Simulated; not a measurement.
# CaZnC2O6 (R-3): Zn_Ca, q = −1, part 2 of 2

Aim: the structure, spin and electronic states of Zn_Ca in CaZnC2O6 (R-3) with charge −1. The model is a cell of 80 host atoms with 1 Ca taken out and 1 Zn put in.

Plane-wave PAW DFT, PBEsol; relaxation and single points of a defect supercell at fixed charge in a uniform background.

So far: The structure; Geometry, PBEsol.

## (3) Single point

Level of this step: plane-wave PAW DFT, PBEsol; single point of a charged defect supercell on the structure relaxed with PBEsol.

The relaxed structure is kept and the sampling changed to a 2×2×2 shifted mesh. This run also reports how far each state near the gap is spread, and the spin density at the nuclei.

The sampling is now a 2×2×2 shifted mesh.

Input file qm1_M1.point/input.yaml:

```yaml
crystal:
  checkpoint: "../qm1_M1.relax.run"
  host: checkpoint
total_charge: -1
basis:
  ecutwfc: 420
  xc_grid: 2
hamiltonian:
  xc: pbesol
kpoints:
  mp_grid: { grid: [2, 2, 2], shift: [0.5, 0.5, 0.5] }
magnetization:
  spin_polarized: true
  initial_magnetization: 1
  spin_locking: { lock_magnetization: hard }
scf:
  occupations: { method: fermi_dirac, width: 0.01 }
  max_iter: 100
output:
  forces: true
  eigenvalues: true
  charged_corrections:
    epsilon: [3.38, 3.38, 2.61]
    static_epsilon: [10.54, 10.54, 8.61]
    defect_position: [0.5, 0.5, 0.5]
  eigenstates: { localisation: true }
  populations: true
  efg: {}
  band_densities: [{ bands: [v1, v1] }, { bands: [c1, c1] }]
  write_density: true
  write_potential: true
  volumetric_format: npy
checkpoint:
  read: "../qm1_M1.relax.run"
  write: "../qm1_M1.point.run"
  compress: false
  write_wavefunctions: false
  write_every: 100000
```

Launch:

```bash
$ dft run input.yaml --threads 4 --pin off --max-ram 7536MiB --backend cpu --events-out ev --progress --plain --runs-dir out
```

Numbers of over 12 decimals in the logs are rounded to 6 here.

Output:

```text
[...]
crystal.checkpoint: the structure is that of <dir>, a `relax` run, at its step 8: its result, under pbesol at a charge of -1 e; 80 atoms read, 0 with a starting moment; crystal.structure_sha256 for this input is
[...]
Crystal: 80 atoms, lattice volume = 851.613 Å³
Basis set: ecut = 420 eV, 16631 PW (Γ), exchange–correlation on 162×162×162 points (8 copies of the dense FFT grid, shifted against one another)
Bands: 346, of which v1, the nominal top of the filled ones, is band 266 counted from 1 (265 counted from 0)
Symmetry: 1 space group operations
[...]
k-points: 4 of 8 (time reversal used)
[...]
Starting moments: Σ|m| = 1 μB on 80 of 80 sites; this step starts from the density that it was given
[...]
SCF iter  10: F=-72968.043194 eV  HF=-72968.043194 eV  |F-HF|=1.19e-9  |Δ(HF+E_count)|=   1.56e-9  Δρ=2.32e-7 (↑2.32e-7 ↓2.17e-7)  dr2=1.21e-9  dr2_m=2.39e-11  M=1.000 μB ∫|m|=1.090 μB  ethr=1.10e-12  ⟨swp⟩=5.0  Hψ=14347  notcnv=0
SCF 1 converged in 10 iterations: F = -72968.043194 eV  dr2 = 1.21e-9
[...]
SCF converged after 10 iterations
Stability checked in part: among states of this total moment the steps that led to this state did not find it unstable. No probe was made; neither looks for a lower state of another moment (fixed_total_moment; see scf.lower_state_search)
an eigenvalue changed by more than its tolerance at an iteration that met the thresholds in force, so the SCF went on 1 time: the last check was not made
the last check of whether an eigenvalue changes by more than its tolerance under the output density was not made (no_room)
Magnetization: 1.0000 μB (266.0000 up, 265.0000 down)
Absolute magnetization: 1.0609 μB (∫|ρ↑−ρ↓|, with the PAW one-centre terms)
[...]
Per-site moments (μB) at R_I (Å): [(0.000108223, 0.970434), (0.000162537, 0.864502), (0.000765848, 0.531915), [... 77 left out ...]
Free energy (F): -72968.043194 eV
[...]
Internal energy: -72968.043194 eV  (E = F + TS)
E sigma→0 (E₀):  -72968.043194 eV
Fermi energy:    9.305268 (↑ 9.411965, ↓ 7.452051) eV
[...]
--- Forces (eV/Å), atoms counted from 1 ---
  atom   1  Ca     0.00020536    -0.00035855    -0.00000549
  atom   2  Zn     0.00150627    -0.00127104    -0.01738590
  [... 17 atoms left out ...]
  atom  20  O      0.10959239    -0.05350608    -0.07939364
  [... 2 atoms left out ...]
  atom  23  C      0.12608093     0.00140355    -0.00833938
  [... 5 atoms left out ...]
  atom  29  O     -0.10421245    -0.06613369    -0.07661250
  [... 5 atoms left out ...]
  atom  35  O      0.00691295    -0.12381917     0.08016269
  [... 7 atoms left out ...]
  atom  43  C     -0.06290558    -0.10299779    -0.00561249
  [... 4 atoms left out ...]
  atom  48  O     -0.00529148     0.12353565    -0.07805254
  [... 7 atoms left out ...]
  atom  56  O      0.10423980     0.06549026     0.07797053
  [... 7 atoms left out ...]
  atom  64  C      0.05820631    -0.10665336     0.00788382
  [... 2 atoms left out ...]
  atom  67  O     -0.11079184     0.05806710     0.07784239
  [... 3 atoms left out ...]
  atom  71  Zn    -0.00227510     0.00304374    -0.00408130
  [... 9 atoms left out ...]
  max |Σ_I F_I| component: 1.18e-6 eV/Å
--- PAW observables at the nuclei: V_zz in 10²¹ V/m², potentials from the cell's mean, atoms counted from 1 ---
  [... 38 lines on atoms farther from the defect left out ...]
  atom  20  O  V_zz =   -11.898691   η = 0.8687   by run symmetry: allowed
            electrostatic potential = -620.817923 V   contact ρ = 2143.465098 e/Å³   contact ρ_s (e/Å³): all electrons +0.877212, valence +0.884217
  [... 4 lines on atoms farther from the defect left out ...]
  atom  23  C  V_zz =    +2.154538   η = 0.1098   by run symmetry: allowed
[...]
atom  29  O  V_zz =   -11.891796   η = 0.8689   by run symmetry: allowed
[...]
atom  35  O  V_zz =   -11.880999   η = 0.8720   by run symmetry: allowed
[...]
atom  43  C  V_zz =    +2.154369   η = 0.1085   by run symmetry: allowed
[...]
atom  48  O  V_zz =   -11.894867   η = 0.8691   by run symmetry: allowed
[...]
atom  56  O  V_zz =   -11.879469   η = 0.8722   by run symmetry: allowed
[...]
atom  64  C  V_zz =    +2.154738   η = 0.1139   by run symmetry: allowed
[...]
atom  67  O  V_zz =   -11.872592   η = 0.8731   by run symmetry: allowed
[...]
atom  71  Zn V_zz =    -1.883781   η = 0.0027   by run symmetry: allowed
[...]
F Makov-Payne    = n/a  (the rows are of the electrons' constant alone; dft place-levels tells what screens the charge)
[...]
--- Band table (eV; the first three rows and the last of 8) ---
[...]
[... further k-points left out ...]
--- Löwdin populations: 80 sites ---
  site symbol       q [e]    m [muB]
     0     Ca      8.2993    -0.0000
     1     Zn     10.5099     0.0007
  [... 17 atoms left out ...]
    19      O      6.6189     0.0196
  [... 2 atoms left out ...]
    22      C      3.3112     0.0204
  [... 5 atoms left out ...]
    28      O      6.6184     0.0194
  [... 5 atoms left out ...]
    34      O      6.6197     0.0199
  [... 7 atoms left out ...]
    42      C      3.3112     0.0205
  [... 4 atoms left out ...]
    47      O      6.6185     0.0194
  [... 7 atoms left out ...]
    55      O      6.6196     0.0199
  [... 7 atoms left out ...]
    63      C      3.3114     0.0204
  [... 2 atoms left out ...]
    66      O      6.6193     0.0198
  [... 3 atoms left out ...]
    70     Zn     11.0464     0.5902
  [... 9 atoms left out ...]
  spilling = 0.010383 (of n_electrons = 531.000000)
--- Band densities, each state counted as filled ---
  window                                       electrons  max residual (eV)  cut levels
  bands: [v1, v1]                    1.000000 + 1.000000             1.8e-5           0
  bands: [c1, c1]                    1.000000 + 1.000000             1.4e-5           0
```

It took 4.4 min on 4 threads of Arm Neoverse V2, shared host; peak memory 5.8 GiB.

Under PBEsol at a 2×2×2 shifted mesh the largest force component on this structure is 0.13 eV/Å, so it isn't at rest in these settings.

States next to the filling edge at the first k-point, on the run's own zero (eigenstates.tsv). The participation number counts the atoms that a state is spread over, of 80; bands count from 0.

```tsv
spin	band	energy (eV)	occupation	participation	largest share on	share
down	259	5.292	1.00	27.7	O55	0.05
down	260	5.425	1.00	26.9	O19	0.06
down	261	5.461	1.00	28.6	O56	0.07
down	262	5.461	1.00	28.9	O67	0.08
down	263	5.513	1.00	38.8	O48	0.05
down	264	5.513	1.00	38.4	O20	0.05
down	265	9.383	0.00	13.5	Zn71	0.25
down	266	9.640	0.00	54.8	Zn71	0.05
down	267	9.924	0.00	52.8	Zn71	0.05
down	268	10.392	0.00	40.8	C73	0.05
down	269	10.545	0.00	17.1	C73	0.15
up	260	5.421	1.00	26.8	O19	0.06
up	261	5.441	1.00	29.9	O56	0.07
up	262	5.442	1.00	30.2	O67	0.07
up	263	5.498	1.00	38.9	O48	0.05
up	264	5.498	1.00	38.6	O20	0.05
up	265	9.022	1.00	6.9	Zn71	0.36
up	266	9.596	0.00	56.1	Zn2	0.03
up	267	9.876	0.00	57.6	Zn72	0.03
up	268	10.374	0.00	41.1	C73	0.04
up	269	10.535	0.00	17.0	C73	0.15
up	270	10.546	0.00	18.7	C44	0.10
```

Under PBEsol at the first k-point of a 2×2×2 shifted mesh, the highest filled state is spin up, spread over 7 of 80 atoms, and the lowest empty one, 0.36 eV above it, is spin down, spread over 13 of 80 atoms.

Valence electrons by atom (Löwdin), nearest atoms first, with the excess over far atoms of the same element, which can also hold differences between inequivalent host sites (the log counts sites from 0):

```tsv
atom	distance from the centre (Å)	electrons	excess
Zn71	0.01	11.046	0.536
O48	2.36	6.618	-0.034
O67	2.36	6.619	-0.034
O29	2.36	6.618	-0.034
O56	2.36	6.620	-0.033
O20	2.36	6.619	-0.034
O35	2.36	6.620	-0.033
C64	3.13	3.311	0.001
```

The largest moments in the atoms' spheres: Zn71 0.24, O35 0.02, O56 0.02, O67 0.02, O20 0.02, O48 0.02 μB.

Contact couplings A = (2/3) μ0 ge μB gN μN ρs / (2S h), for each element's most abundant magnetic isotope:

```tsv
atom	isotope	distance from the centre (Å)	contact spin density (e/Å³)	A (MHz)
Zn71	67Zn	0.01	41.5	1723.0
O35	17O	2.36	0.884	-79.4
O56	17O	2.36	0.883	-79.3
O67	17O	2.36	0.880	-79.1
O20	17O	2.36	0.877	-78.8
O48	17O	2.36	0.876	-78.6
O29	17O	2.36	0.875	-78.6
O6	17O	4.22	0.0915	-8.2
O7	17O	4.21	0.0914	-8.2
O5	17O	4.21	0.0913	-8.2
```

Spin density in the ac plane at fractional y = 0.500, through the centre, with atoms of O and Ca and Zn within 0.45 Å of it.

Values in units of 1e-2 e/Å³, 13 rows by 16 columns, each cell a mean:
```
 0.0  0.0  0.0  0.0  0.1  0.1  0.0  0.0  0.0  0.0  0.0  0.0  0.0  0.0  0.0  0.0
 0.0  0.0  0.0  0.0  0.2  0.6  0.2  0.0  0.0  0.0  0.0  0.0  0.0  0.0  0.0  0.0
 0.0  0.0  0.1  0.1  0.0  0.4  0.1  0.0  0.0  0.0  0.0  0.0  0.0  0.0  0.0  0.0
 0.0 -0.1 -0.1  0.0  0.2  0.5  4.2  0.7  0.0  0.0  0.0  0.0  0.0  0.0  0.0  0.0
 0.0  0.1  0.1  0.0  0.2  1.6  2.3  1.1  0.2  0.0  0.0  0.0  0.0  0.0  0.0  0.0
 0.0  0.0  0.1  0.0  0.0  1.1  5.5  3.3  3.9  0.8  0.0  0.0  0.0  0.0  0.0  0.0
 0.0  0.0  0.0  0.0  0.0  0.0  2.5  0.6 -5.8  4.4  0.5  0.0  0.0  0.0  0.0  0.0
 0.0  0.0  0.0  0.0  0.0  0.0  0.2  2.2  4.3  5.7  2.5  0.1  0.0  0.1  0.1  0.0
 0.0  0.0  0.0  0.0  0.0  0.0  0.0  0.0  0.3  1.3  1.4  0.5  0.0  0.0  0.1  0.0
 0.0  0.0  0.1  0.0  0.0  0.0  0.0  0.0  0.1  3.6  1.3  0.1  0.1 -0.1 -0.1  0.0
 0.0  0.0  0.0  0.0  0.0  0.0  0.0  0.0  0.0  0.1  0.4  0.1  0.0  0.1  0.1  0.0
 0.0  0.0  0.0  0.0  0.0  0.0  0.0  0.0  0.0  0.1  0.4  0.3  0.0  0.0  0.0  0.0
 0.1  0.0  0.0  0.0  0.0  0.0  0.0  0.0  0.0  0.0  0.0  0.1  0.0  0.0  0.0  0.1
```
Columns run along a (12.0 Å), rows up along c (12.0 Å). Atoms in or near the plane, at fractional coordinates: O at (0.13, 0.25), O at (0.13, 0.75), Ca at (0.00, 0.00), O at (0.36, 0.25), Ca at (0.00, 0.50), O at (0.37, 0.75), O at (0.63, 0.25), O at (0.64, 0.75), Ca at (0.50, 0.00), O at (0.87, 0.25), Zn at (0.50, 0.50), O at (0.87, 0.75).

Valence density in the ac plane at fractional y = 0.500, through the centre, with atoms of O and Ca and Zn within 0.45 Å of it. It is the smooth field of the valence electrons, not physical close to the nuclei.

Values in e/Å³, 13 rows by 16 columns, each cell a mean:
```
 4  1  0  0  0  0  0  1  4  1  0  0  0  0  0  1
 0  0  0  0  0  0  0  0  0  0  0  0  0  0  0  0
 0  3  1  0  0  3  2  0  0  2  1  0  0  3  2  0
 0  2  4  1  0  1  4  1  0  2  4  1  0  1  4  1
 0  0  1  1  0  0  0  0  0  0  1  1  0  0  0  0
 1  0  0  0  0  0  0  3  1  0  0  0  0  0  1  2
 5  1  0  0  0  0  0  7 16  1  0  0  0  0  0  3
 1  1  0  0  0  0  0  0  1  1  0  0  0  0  0  0
 0  1  0  0  1  1  0  0  0  1  0  0  0  1  0  0
 0  3  3  0  0  4  4  0  0  4  3  0  0  3  4  0
 0  0  2  1  0  0  2  1  0  1  2  1  0  0  2  1
 0  0  0  0  0  0  0  1  0  0  0  0  0  0  0  1
 3  0  0  0  0  0  1  4  3  0  0  0  0  0  1  4
```
Columns run along a (12.0 Å), rows up along c (12.0 Å). Atoms in or near the plane, at fractional coordinates: O at (0.13, 0.25), O at (0.13, 0.75), Ca at (0.00, 0.00), O at (0.36, 0.25), Ca at (0.00, 0.50), O at (0.37, 0.75), O at (0.63, 0.25), O at (0.64, 0.75), Ca at (0.50, 0.00), O at (0.87, 0.25), Zn at (0.50, 0.50), O at (0.87, 0.75).

Electrostatic potential energy in the ac plane at fractional y = 0.500, through the centre, with atoms of O and Ca and Zn within 0.45 Å of it. With pseudopotentials it is smooth inside the atoms' cores, unlike the true potential.

Ten even steps from '0' (-45 eV) to '9' (12 eV), each cell a mean:
```
0026899999999986200268999999999862
4235899999999998742358999999999997
8877899999999999988778999999999999
9999999999878999999999999998789999
9855799999732599999656999996226999
9951148999940048999621389998301599
9995115999996226999961038999852379
9999745899999878999997547999998789
9999998999999999999999988999998889
8999999999999866799999999999987667
3789999999999853347999999999997411
0168999999999963113699999999998610
0026899999999997312379999999999862
4235899999999999854468999999999987
8877899999999999998889999999999999
9999999999889999999999999998889999
9965799999523799998557999996226999
9951148999830169999511599998400599
9995104999984237999840159999952269
9999745899999878999997458999998789
9999998899999888999999989999998889
8999999999998766789999999999987667
3789999999999741137899999999997411
0168999999999861001689999999998610
```
Columns run along a (12.0 Å; values clipped at the 3rd and 97th percentile), rows up along c (12.0 Å). Atoms in or near the plane, at fractional coordinates: O at (0.13, 0.25), O at (0.13, 0.75), Ca at (0.00, 0.00), O at (0.36, 0.25), Ca at (0.00, 0.50), O at (0.37, 0.75), O at (0.63, 0.25), O at (0.64, 0.75), Ca at (0.50, 0.00), O at (0.87, 0.25), Zn at (0.50, 0.50), O at (0.87, 0.75).

From the caveats of place-levels on the PBEsol run of this state at a 2×2×2 shifted mesh, each cut to its opening words:

- charge −1 (1 μB): its displacements don't fall off away from the defect: farther atoms stand 0.014 Å off the host's places

## (4) Summary of results

| Item | Value |
| --- | --- |
| charge | −1 |
| total moment | 1.00 μB, locked in the input |
| energy gained in the first finished relaxation of this state as set up | 2.60 eV, from the randomly displaced start |
| largest displacement from the ideal sites | 0.07 Å |
| neighbours of Zn71 | O 2.36, O 2.36, O 2.36, O 2.36, O 2.37, O 2.37 Å |
| move of Zn71 off its site | 0.01 Å |
| highest filled state at the first k-point | spin up, spread over 7 of 80 atoms |
| lowest empty state at the first k-point | 0.36 eV above it, spin down, spread over 13 of 80 atoms |
| largest contact hyperfine coupling | 1723 MHz (67Zn, Zn71) |

**Reading.** At charge −1 the cell relaxes by 2.60 eV from its start (a figure that depends in part on that start) in its first finished relaxation; after the last one (PBEsol) atoms stand up to 0.07 Å from the ideal sites; at the first k-point the highest filled state is spread over 7 of 80 atoms and the lowest empty one lies 0.36 eV above it. place-levels (PBEsol) holds charge −1 at 1 μB, and puts (0/−1) at 4.30 eV above the valence top, with a gap of 4.05 eV. The energy fell by 2.598 eV from the randomly displaced start; against the sites as typed, O29 ends farthest off, by 0.07 Å, once the mean shift is taken out. Against a neutral run at the same places, place-levels reads the difference in charge as narrow (1.24 Å where it is widest against the cell, wide from 1.40 Å); the carrier so read can be that of either run. Keep in mind: PBEsol makes the gap too small and tends to spread out bound carriers; force components of up to 0.13 eV/Å remain in a run at the final settings.

[Logs are printed without paths, hosts, clocks, repeated set-up lines and the standing remarks that a program may print on its own settings, such as how far it seeks lower states.]

[Hosts, paths, dates, database ids (printed as entryN), source tags and the programs' standing remarks are cut or masked in the printed files.]

[A defect's name tells the site on which it was built; relaxed atoms can leave that site.]

[For some hosts the program warned that the k-mesh of the response run may be too coarse for force constants and the static dielectric constant; such warnings are not shown here.]
